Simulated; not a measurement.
# Bilayer CaHBr: surface electronic structure, part 2 of 4

Wanted: the bands by layer, the work function or ionisation potential, and valence spectra of bilayer CaHBr.

DFT, LDA, plane-wave PAW, default files, scalar-relativistic.

So far, gap on the k-mesh (eV): step 2 (the crystal that the slab is cut from) 3.44.

### 3. Relaxation

System of this step: CaHBr. The cell holds 12 atoms: 4 Br, 4 Ca and 4 H. Its edges and angles: a = 3.858 Å, b = 3.858 Å, c = 28.132 Å, α = 90.0°, β = 90.0°, γ = 90.0°. It derives from CaHBr. How the cell was made: sheets cut from a layered crystal; 2 sheets. Regions: L1, 1 atom (1 Br); L2, 1 atom (1 Ca); L3, 2 atoms (2 H); rest, 8 atoms (3 Ca, 3 Br and 2 H). Vacuum lies along c.

Levels and vacuum steps follow bond lengths, so the atoms are relaxed first. A dispersion term is on, which sets the spacing of the sheets. Its parameters are those fitted for PBE, a rough choice beside LDA, which binds strongly by itself.

Contents of input.yaml:

```yaml
crystal:
  lattice:
    - [3.858, 0.0, 0.0]
    - [0.0, 3.858, 0.0]
    - [0.0, 0.0, 28.13226]
  atoms:
    - { symbol: Br, position: [0.5, 0.0, 0.733402151] }
    - { symbol: Ca, position: [0.0, 0.5, 0.679972743] }
    - { symbol: H, position: [0.5, 0.5, 0.640603705] }
    - { symbol: H, position: [0.0, 0.0, 0.640603705] }
    - { symbol: Ca, position: [0.5, 0.0, 0.601234668] }
    - { symbol: Br, position: [0.0, 0.5, 0.54780526] }
    - { symbol: Br, position: [0.5, 0.0, 0.45219474] }
    - { symbol: Ca, position: [0.0, 0.5, 0.398765332] }
    - { symbol: H, position: [0.5, 0.5, 0.359396295] }
    - { symbol: H, position: [0.0, 0.0, 0.359396295] }
    - { symbol: Ca, position: [0.5, 0.0, 0.320027257] }
    - { symbol: Br, position: [0.0, 0.5, 0.266597849] }
kpoints:
  mp_grid: { grid: [6, 6, 1] }
scf:
  occupations: { method: fermi_dirac, width: 0.02 }
  n_extra_bands: 11
hamiltonian:
  xc: lda
  pseudopotentials: { kind: paw }
  dispersion: d3bj
output:
  forces: true
  write_potential: true
  volumetric_format: []
relax:
  f_tol: 0.03
  max_steps: 45
  cell: { fix: [c, alpha, beta] }
```

On the command line:

```bash
$ dft run input.yaml --threads 4 --pin off --max-ram 8192MiB --backend cpu --events-out ev --progress --plain --runs-dir out
```

Numbers of over 12 decimals in the logs are rounded to 6 here.

Log:

```text
Warning: the engine holds no damping parameters fitted to this dispersion correction and functional, so the run takes those fitted to pbe (hamiltonian.dispersion, under Limitations)
[...]
Crystal: 12 atoms, lattice volume = 418.725 Å³
Basis set: ecut = 420 eV, 8239 PW (Γ)
Bands: 47, of which v1, the nominal top of the filled ones, is band 36 counted from 1 (35 counted from 0)
Symmetry: 16 space group operations
[...]
k-points: 10 of 36
[...]
SCF iter   1: F=—  HF=-17946.960361 eV  |F-HF|=—  |Δ(HF+E_count)|=         —  Δρ=5.81e-3  dr2=1.03e-1  ethr=1.77e-3  ⟨swp⟩=19.3  Hψ=3612  notcnv=0  defer=1
[...]
SCF iter   7: F=-17946.926790 eV  HF=-17946.926790 eV  |F-HF|=1.94e-8  |Δ(HF+E_count)|=   7.98e-8  Δρ=1.86e-6  dr2=3.54e-8  ethr=1.39e-10  ⟨swp⟩=10.1  Hψ=3330  notcnv=0
SCF 1 converged in 7 iterations: F = -17946.926790 eV  dr2 = 3.54e-8
[...]
relax step   1: F+E_penalty+E_count = -17946.92678992 eV  Δ(F+E_penalty+E_count) = +0.000e0 eV  max|allowed force component| = 1.121e0 eV/Å  Δτ_max = 0.0000 Å  P = -2.358 GPa  Ω = 418.725 Å³  fix = [c, alpha, beta]  reactions: c -1.847 GPa  (7 SCF iters, dr2 threshold 1.00e-7 eV, accepted)
Crystal: 12 atoms, lattice volume = 403.659 Å³
Basis set: ecut = 420 eV, 7831 PW (Γ)
[...]
iter 1 solved again at ethr=3.78e-4 eV; its pass at ethr=3.10e-3 eV (dr2=2.72e-1 eV) is discarded
[...]
SCF iter   7: F=-17947.568229 eV  HF=-17947.568229 eV  |F-HF|=3.28e-9  |Δ(HF+E_count)|=   1.32e-7  Δρ=3.07e-6  dr2=6.90e-8  ethr=1.67e-9  ⟨swp⟩=10.9  Hψ=3403  notcnv=0
SCF 2 converged in 7 iterations: F = -17947.568229 eV  dr2 = 6.90e-8
relax step   2: F+E_penalty+E_count = -17947.56822871 eV  Δ(F+E_penalty+E_count) = -6.414e-1 eV  max|allowed force component| = 3.121e-1 eV/Å  Δτ_max = 0.1997 Å  P = -1.589 GPa  Ω = 403.659 Å³  energy of the carried Pulay correction = +2.492e-3 eV  fix = [c, alpha, beta]  reactions: c -1.081 GPa  (7 SCF iters, dr2 threshold 1.20e-6 eV, accepted)
Crystal: 12 atoms, lattice volume = 382.926 Å³
Basis set: ecut = 420 eV, 7487 PW (Γ)
[...]
SCF iter   6: F=-17947.782524 eV  HF=-17947.782524 eV  |F-HF|=1.87e-7  |Δ(HF+E_count)|=   6.02e-7  Δρ=1.67e-5  dr2=7.93e-7  ethr=1.67e-9  ⟨swp⟩=10.1  Hψ=4018  notcnv=0
SCF 3 converged in 6 iterations: F = -17947.782524 eV  dr2 = 7.93e-7
relax step   3: F+E_penalty+E_count = -17947.78252421 eV  Δ(F+E_penalty+E_count) = -2.143e-1 eV  max|allowed force component| = 2.135e-1 eV/Å  Δτ_max = 0.1937 Å  P = -0.331 GPa  Ω = 382.926 Å³  energy of the carried Pulay correction = +6.074e-3 eV  fix = [c, alpha, beta]  reactions: c -0.655 GPa  (6 SCF iters, dr2 threshold 1.20e-6 eV, accepted)
[...]
relax step   4: F+E_penalty+E_count = -17947.80428015 eV  Δ(F+E_penalty+E_count) = -2.176e-2 eV  max|allowed force component| = 6.279e-2 eV/Å  Δτ_max = 0.0821 Å  P = -0.197 GPa  Ω = 383.224 Å³  energy of the carried Pulay correction = +6.021e-3 eV  fix = [c, alpha, beta]  reactions: c -0.442 GPa  (6 SCF iters, dr2 threshold 1.20e-6 eV, accepted)
[...]
relax step   5: F+E_penalty+E_count = -17947.82086736 eV  Δ(F+E_penalty+E_count) = -1.659e-2 eV  max|allowed force component| = 5.079e-2 eV/Å  Δτ_max = 0.1364 Å  P = +0.124 GPa  Ω = 384.181 Å³  energy of the carried Pulay correction = +5.852e-3 eV  fix = [c, alpha, beta]  reactions: c -0.030 GPa  (7 SCF iters, dr2 threshold 2.46e-7 eV, accepted)
[...]
relax step   6: F+E_penalty+E_count = -17947.82381032 eV  Δ(F+E_penalty+E_count) = -2.943e-3 eV  max|allowed force component| = 9.700e-3 eV/Å  Δτ_max = 0.0385 Å  P = +0.023 GPa  Ω = 386.752 Å³  energy of the carried Pulay correction = +5.399e-3 eV  fix = [c, alpha, beta]  reactions: c -0.043 GPa  (6 SCF iters, dr2 threshold 1.61e-7 eV, accepted)
[...]
relax step   7: F+E_penalty+E_count = -17947.82415742 eV  Δ(F+E_penalty+E_count) = -3.471e-4 eV  max|allowed force component| = 2.098e-2 eV/Å  Δτ_max = 0.0485 Å  P = +0.010 GPa  Ω = 388.584 Å³  energy of the carried Pulay correction = +5.078e-3 eV  fix = [c, alpha, beta]  reactions: c +0.011 GPa  (7 SCF iters, dr2 threshold 7.91e-9 eV, accepted)
[...]
SCF iter   5: F=-17947.819753 eV  HF=-17947.819753 eV  |F-HF|=2.55e-11  |Δ(HF+E_count)|=  1.35e-10  Δρ=1.35e-7  dr2=2.51e-11  ethr=1.00e-12  ⟨swp⟩=24.7  Hψ=3273  notcnv=0
SCF 8 converged in 5 iterations: F = -17947.819753 eV  dr2 = 2.51e-11
relax step   8: F+E_penalty+E_count = -17947.81975277 eV  Δ(F+E_penalty+E_count) = +4.405e-3 eV  max|allowed force component| = 2.088e-2 eV/Å  Δτ_max = 0.0000 Å  P = +0.004 GPa  Ω = 388.584 Å³  fix = [c, alpha, beta]  reactions: c +0.008 GPa  stress off target by 2.29e-3 GPa on what of the cell is left free  SCF on the basis re-selected at this cell (its energy is not comparable with the rows above)  (5 SCF iters)
basis re-selected at this cell: Δ(F+E_penalty+E_count) = +4.405e-3 eV, ΔP = -0.006 GPa vs the last step (what re-selecting the basis moved, of the pressure what is left beyond the Pulay correction that the steps carried, after the strain that the cell walked since its last selection, with what the two solves' SCF thresholds leave and, on support functions, any second-order correction that the steps lacked; it is no measure of the basis error at this ecutwfc). The dense FFT grid was sized anew with the basis: this SCF ran on 25×25×192 points, the steps before it on 27×27×192, so part of this shift can come from that change (see relax.cell in the input reference). [rest of the remark cut]
WARN: The output density's exchange-correlation potential varies sharply where the density is thin. Do not read a vacuum level from v_tot or v_xc, or from such a field of the output density. On a cell that repeats whose density bears no net charge and no dipole along the vacuum's axis use v_es (v_loc + v_h of the components); under efield.dipole_correction with no amplitude use v_es + v_field, which holds any externa [...]
SCF converged after 5 iterations
Free energy (F): -17947.819753 eV
[...]
Internal energy: -17947.819753 eV  (E = F + TS)
E sigma→0 (E₀):  -17947.819753 eV
Fermi energy:    1.507111 eV
[...]
--- Forces (eV/Å), atoms counted from 1 ---
  atom   1  Br     0.00000000     0.00000000     0.00204603
  atom   2  Ca     0.00000000     0.00000000    -0.00100264
  atom   3  H      0.00000000     0.00000000    -0.00130482
  atom   4  H      0.00000000     0.00000000    -0.00130482
  atom   5  Ca     0.00000000     0.00000000    -0.00278020
  atom   6  Br     0.00000000     0.00000000     0.02087643
  atom   7  Br     0.00000000     0.00000000    -0.02087643
  atom   8  Ca     0.00000000    -0.00000000     0.00278020
  atom   9  H      0.00000000     0.00000000     0.00130482
  atom  10  H      0.00000000     0.00000000     0.00130482
  atom  11  Ca     0.00000000     0.00000000     0.00100264
  atom  12  Br     0.00000000     0.00000000    -0.00204603
  max |Σ_I F_I| component: 8.67e-19 eV/Å
--- Stress (GPa, compression-positive) ---
        0.002287       0.000000       0.000000
        0.000000       0.002287       0.000000
        0.000000       0.000000       0.008048
  P = ⅓ Tr σ = 0.0042 GPa (0.042 kbar)
--- Band table (eV; the first three rows and the last of 10) ---
  k-point 0: bands = [... 32 lower, -1.0797, -0.6010, -0.5891, -0.4150, 3.3344, 3.5087, 4.1596, 4.4695, ... 7 higher]
  k-point 1: bands = [... 32 lower, -0.7656, -0.6451, -0.4963, -0.3481, 3.8085, 3.9510, 4.0807, 4.4852, ... 7 higher]
  k-point 2: bands = [... 32 lower, -0.9062, -0.8992, -0.5227, -0.4878, 3.9462, 4.2287, 4.4673, 4.4731, ... 7 higher]
  k-point 9: bands = [... 32 lower, -1.3991, -1.3991, -1.3451, -1.3451, 3.8341, 3.8341, 4.5431, 4.5431, ... 7 higher]
--- Relaxed structure (7 steps of the walk, 7 accepted, 1 SCFs on fresh bases) ---
  F+E_penalty+E_count = -17947.81975277 eV   max|allowed force component| = 2.088e-2 eV/Å   (the final SCF, on the basis selected at the relaxed cell)
  cell:  # Å, volume = 388.5836 Å³
    - [3.716550, 0, 0.0]
    - [0, 3.716550, 0.0]
    - [0.0, 0.0, 28.13226]
  atoms:
    - { symbol: Br, position: [0.5, 0, 0.716667] }
    - { symbol: Ca, position: [0, 0.5, 0.670767] }
    - { symbol: H, position: [0.5, 0.5, 0.626562] }
    - { symbol: H, position: [0, 0, 0.626562] }
    - { symbol: Ca, position: [0.5, 0, 0.582175] }
    - { symbol: Br, position: [0, 0.5, 0.539425] }
    - { symbol: Br, position: [0.5, 0, 0.460575] }
    - { symbol: Ca, position: [0, 0.5, 0.417825] }
    - { symbol: H, position: [0.5, 0.5, 0.373438] }
    - { symbol: H, position: [0, 0, 0.373438] }
    - { symbol: Ca, position: [0.5, 0, 0.329233] }
    - { symbol: Br, position: [0, 0.5, 0.283333] }
```

The job ended after 25 s (4 threads of Intel Xeon at 2.60GHz (Ice Lake), shared host; peak memory 0.89 GiB).

The steps of the relaxation:

```csv
step,energy less that of the first step (eV),largest force component (eV/Å),pressure (GPa),volume (Å³)
1,0.0000,1.1212,-2.36,418.73
2,-0.6414,0.3121,-1.59,403.66
3,-0.8557,0.2135,-0.33,382.93
4,-0.8775,0.0628,-0.20,383.22
5,-0.8941,0.0508,0.12,384.18
6,-0.8970,0.0097,0.02,386.75
7,-0.8974,0.0210,0.01,388.58
8*,-0.8930,0.0209,0.00,388.58
```

Relaxation steps marked * repeat the geometry before them on a plane-wave basis chosen anew for their cell, so energy and pressure can jump there.

Forces are held to the 16 operations that the run works with; a distortion that breaks them can't arise in this run.

```csv
cell as run,before,after,change
a (Å),3.858,3.717,-3.7 %
b (Å),3.858,3.717,-3.7 %
```

The atoms that moved most (Å, along periodic axes as changes of fractional coordinates times the final cell, across vacuum about the mean position):

```csv
atom,dx,dy,dz,length
Ca8,0.000,0.000,0.536,0.536
Ca5,0.000,0.000,-0.536,0.536
Br12,0.000,0.000,0.471,0.471
Br1,0.000,0.000,-0.471,0.471
H10,0.000,0.000,0.395,0.395
H9,0.000,0.000,0.395,0.395
H4,0.000,0.000,-0.395,0.395
H3,0.000,0.000,-0.395,0.395
```

Numbers from this step:

| Quantity | Value |
| --- | --- |
| free energy | -17947.8198 eV |
| Fermi energy | 1.507 eV |
| pressure | 0.004207 GPa |
| gap on the k-mesh | 3.682 eV |
| ionisation potential, upper face | 6.809 eV |
| upper vacuum level less the lowest empty level (Kohn–Sham affinity) | 3.127 eV |
| ionisation potential, lower face | 6.809 eV |

Moves this large partly reflect the lattice, which isn't this functional's own: the parent crystal stands at -2.6 GPa.

### 4. Bands by layer

This is the main run. States are solved along the surface zone's path and weighed by where they lie along the normal, since photoemission sees the top layers.

Contents of input.yaml:

```yaml
crystal:
  lattice:
    - [3.716549523, 0.0, 0.0]
    - [0.0, 3.716549523, 0.0]
    - [0.0, 0.0, 28.13226]
  atoms:
    - { symbol: Br, position: [0.5, 0.0, 0.7166668728] }
    - { symbol: Ca, position: [0.0, 0.5, 0.6707669736] }
    - { symbol: H, position: [0.5, 0.5, 0.6265624779] }
    - { symbol: H, position: [0.0, 0.0, 0.6265624779] }
    - { symbol: Ca, position: [0.5, 0.0, 0.5821747725] }
    - { symbol: Br, position: [0.0, 0.5, 0.5394249681] }
    - { symbol: Br, position: [0.5, 0.0, 0.4605750319] }
    - { symbol: Ca, position: [0.0, 0.5, 0.4178252275] }
    - { symbol: H, position: [0.5, 0.5, 0.3734375221] }
    - { symbol: H, position: [0.0, 0.0, 0.3734375221] }
    - { symbol: Ca, position: [0.5, 0.0, 0.3292330264] }
    - { symbol: Br, position: [0.0, 0.5, 0.2833331272] }
kpoints:
  mp_grid: { grid: [8, 8, 1] }
scf:
  occupations: { method: fermi_dirac, width: 0.02 }
  n_extra_bands: 13
hamiltonian:
  xc: lda
  pseudopotentials: { kind: paw }
output:
  forces: true
  write_potential: true
  volumetric_format: []
  efg: { contact_densities: true }
  dos:
    projected: true
    de: 0.05
    e_range: [-30, 12]
    method: { smearing: { sigma: 0.12, scheme: gaussian } }
  eigenstates:
    kpoints:
      - [0.5, 0.5, 0.0]
      - [0.46428571, 0.46428571, 0.0]
      - [0.42857143, 0.42857143, 0.0]
      - [0.39285714, 0.39285714, 0.0]
      - [0.35714286, 0.35714286, 0.0]
      - [0.32142857, 0.32142857, 0.0]
      # [... 26 more points ...]
      - [0.5, 0.4, 0.0]
      - [0.5, 0.45, 0.0]
    e_range: [-8.0, 6.0]
    unfold:
      supercell_matrix: [[1, 0, 0], [0, 1, 0], [0, 0, 1]]
      layers:
        axis: 3
        edges: [0.141147, 0.351335, 0.431997, 0.568003, 0.648663, 0.858852]
```

Log:

```text
[...]
Crystal: 12 atoms, lattice volume = 388.584 Å³
Basis set: ecut = 420 eV, 7591 PW (Γ)
Bands: 49, of which v1, the nominal top of the filled ones, is band 36 counted from 1 (35 counted from 0)
Symmetry: 16 space group operations
[...]
k-points: 15 of 64
[...]
SCF iter   1: F=—  HF=-17945.139442 eV  |F-HF|=—  |Δ(HF+E_count)|=         —  Δρ=6.17e-3  dr2=1.07e-1  ethr=1.77e-3  ⟨swp⟩=16.7  Hψ=5524  notcnv=0  defer=17
[...]
SCF iter   7: F=-17945.105195 eV  HF=-17945.105195 eV  |F-HF|=7.96e-9  |Δ(HF+E_count)|=   7.61e-8  Δρ=3.12e-6  dr2=2.94e-8  ethr=1.39e-10  ⟨swp⟩=38.9  Hψ=7868  notcnv=0
SCF 1 converged in 7 iterations: F = -17945.105195 eV  dr2 = 2.94e-8
[...]
NSCF: frozen V_eff on 34 k-points
[...]
SCF converged after 7 iterations
Free energy (F): -17945.105195 eV
[...]
Internal energy: -17945.105195 eV  (E = F + TS)
E sigma→0 (E₀):  -17945.105195 eV
Fermi energy:    1.504325 eV
[...]
--- Forces (eV/Å), atoms counted from 1 ---
  atom   1  Br     0.00000000     0.00000000     0.09685969
  atom   2  Ca     0.00000000     0.00000000     0.07988216
  atom   3  H      0.00000000     0.00000000     0.00325566
  atom   4  H      0.00000000     0.00000000     0.00325566
  atom   5  Ca     0.00000000     0.00000000     0.02632411
  atom   6  Br     0.00000000     0.00000000     0.02960064
  atom   7  Br     0.00000000     0.00000000    -0.02960064
  atom   8  Ca     0.00000000     0.00000000    -0.02632411
  atom   9  H      0.00000000     0.00000000    -0.00325566
  atom  10  H      0.00000000     0.00000000    -0.00325566
  atom  11  Ca     0.00000000     0.00000000    -0.07988216
  atom  12  Br     0.00000000     0.00000000    -0.09685969
  max |Σ_I F_I| component: 1.39e-17 eV/Å
[...]
atom   1  Br V_zz =    -4.468894   η = 0.0000   by run symmetry: allowed
            electrostatic potential = -4902.321142 V   contact ρ = 291861.183365 e/Å³
  atom   2  Ca V_zz =    +1.519225   η = 0.0000   by run symmetry: allowed
            electrostatic potential = -2208.485568 V   contact ρ = 40967.996806 e/Å³
  atom   3  H  V_zz =    +0.008772   η = 0.7079   by run symmetry: allowed
            electrostatic potential = -37.497624 V   contact ρ = 2.767355 e/Å³
  atom   4  H  V_zz =    +0.008772   η = 0.7079   by run symmetry: allowed
            electrostatic potential = -37.497624 V   contact ρ = 2.767355 e/Å³
  atom   5  Ca V_zz =    +1.317137   η = 0.0000   by run symmetry: allowed
            electrostatic potential = -2208.509119 V   contact ρ = 40967.884085 e/Å³
  atom   6  Br V_zz =    -1.937131   η = 0.0000   by run symmetry: allowed
            electrostatic potential = -4902.128243 V   contact ρ = 291861.801016 e/Å³
  atom   7  Br V_zz =    -1.937131   η = 0.0000   by run symmetry: allowed
            electrostatic potential = -4902.128243 V   contact ρ = 291861.801016 e/Å³
  atom   8  Ca V_zz =    +1.317137   η = 0.0000   by run symmetry: allowed
            electrostatic potential = -2208.509119 V   contact ρ = 40967.884085 e/Å³
  atom   9  H  V_zz =    +0.008772   η = 0.7079   by run symmetry: allowed
            electrostatic potential = -37.497624 V   contact ρ = 2.767355 e/Å³
  atom  10  H  V_zz =    +0.008772   η = 0.7079   by run symmetry: allowed
            electrostatic potential = -37.497624 V   contact ρ = 2.767355 e/Å³
  atom  11  Ca V_zz =    +1.519225   η = 0.0000   by run symmetry: allowed
            electrostatic potential = -2208.485568 V   contact ρ = 40967.996806 e/Å³
  atom  12  Br V_zz =    -4.468894   η = 0.0000   by run symmetry: allowed
            electrostatic potential = -4902.321142 V   contact ρ = 291861.183365 e/Å³
--- Band table (eV; the first three rows and the last of 15) ---
  k-point 0: bands = [... 32 lower, -1.0798, -0.6009, -0.5890, -0.4150, 3.3344, 3.5088, 4.1596, 4.4695, ... 9 higher]
  k-point 1: bands = [... 32 lower, -0.8151, -0.6038, -0.5039, -0.3609, 3.6443, 3.7936, 4.1187, 4.5976, ... 9 higher]
  k-point 2: bands = [... 32 lower, -0.7796, -0.7641, -0.5135, -0.3823, 3.9141, 4.1813, 4.2406, 4.3957, ... 9 higher]
  k-point 14: bands = [... 32 lower, -1.3990, -1.3990, -1.3450, -1.3450, 3.8341, 3.8341, 4.5431, 4.5431, ... 9 higher]
```

Run time: 13 s. Hardware: 4 threads; peak memory 0.96 GiB.

Numbers from this step:

* free energy: -17945.1052 eV
* Fermi energy: 1.504 eV
* gap on the k-mesh: 3.695 eV
* share of occupied states in no projected shell: 0.0186 of the occupied states in the window
* ionisation potential, upper face: 6.822 eV
* ionisation potential, lower face: 6.822 eV

A(k,E), total over k along the path and E. Zero: valence-band maximum.

Ten even steps from '0' (0.0 eV⁻¹) to '9' (9.3 eV⁻¹), each cell a mean:
```
33323455433333333456568887534323333
00011236778878986544444555544421000
33334555575453235456665444455443333
33332111124432122454323333221123333
00000000000023332000000000000000000
00000000000000000000000000000000000
00000000000000000000000000000000000
00000000000000000000000000000000000
00000000000000000000000000000000000
00000000000000000000000000000000000
00000000000000000000000000000000000
00000001456555455554333333210000000
12345665211147975555555555456654221
65431222247985457434444555531123456
44555557985234443674445544678866544
87778775333321112213322233334578878
55544333322111111123221000012334455
11223443310000000001233333332112111
22110000013332223332212333333221122
00000000000000000000000000000000000
00000000000000000000000000000000000
00000000000000000000000000000000000
```
Columns: k along the path (Å⁻¹) from 0 to 2.89; rows upwards: E (eV) from -5.83 to 6.21.

[end of part 2 of 4]

[Logs are printed without paths, hosts, clocks, repeated set-up lines and the standing remarks that a program may print on its own settings, such as how far it seeks lower states.]

[Hosts, paths, dates, database ids (printed as entryN), source tags and the programs' standing remarks are cut or masked in the printed files.]

[Maps of the electrostatic potential energy from the program leave out the sawtooth potential of an applied field or a dipole correction, so their vacuum need not be flat; work functions include it.]
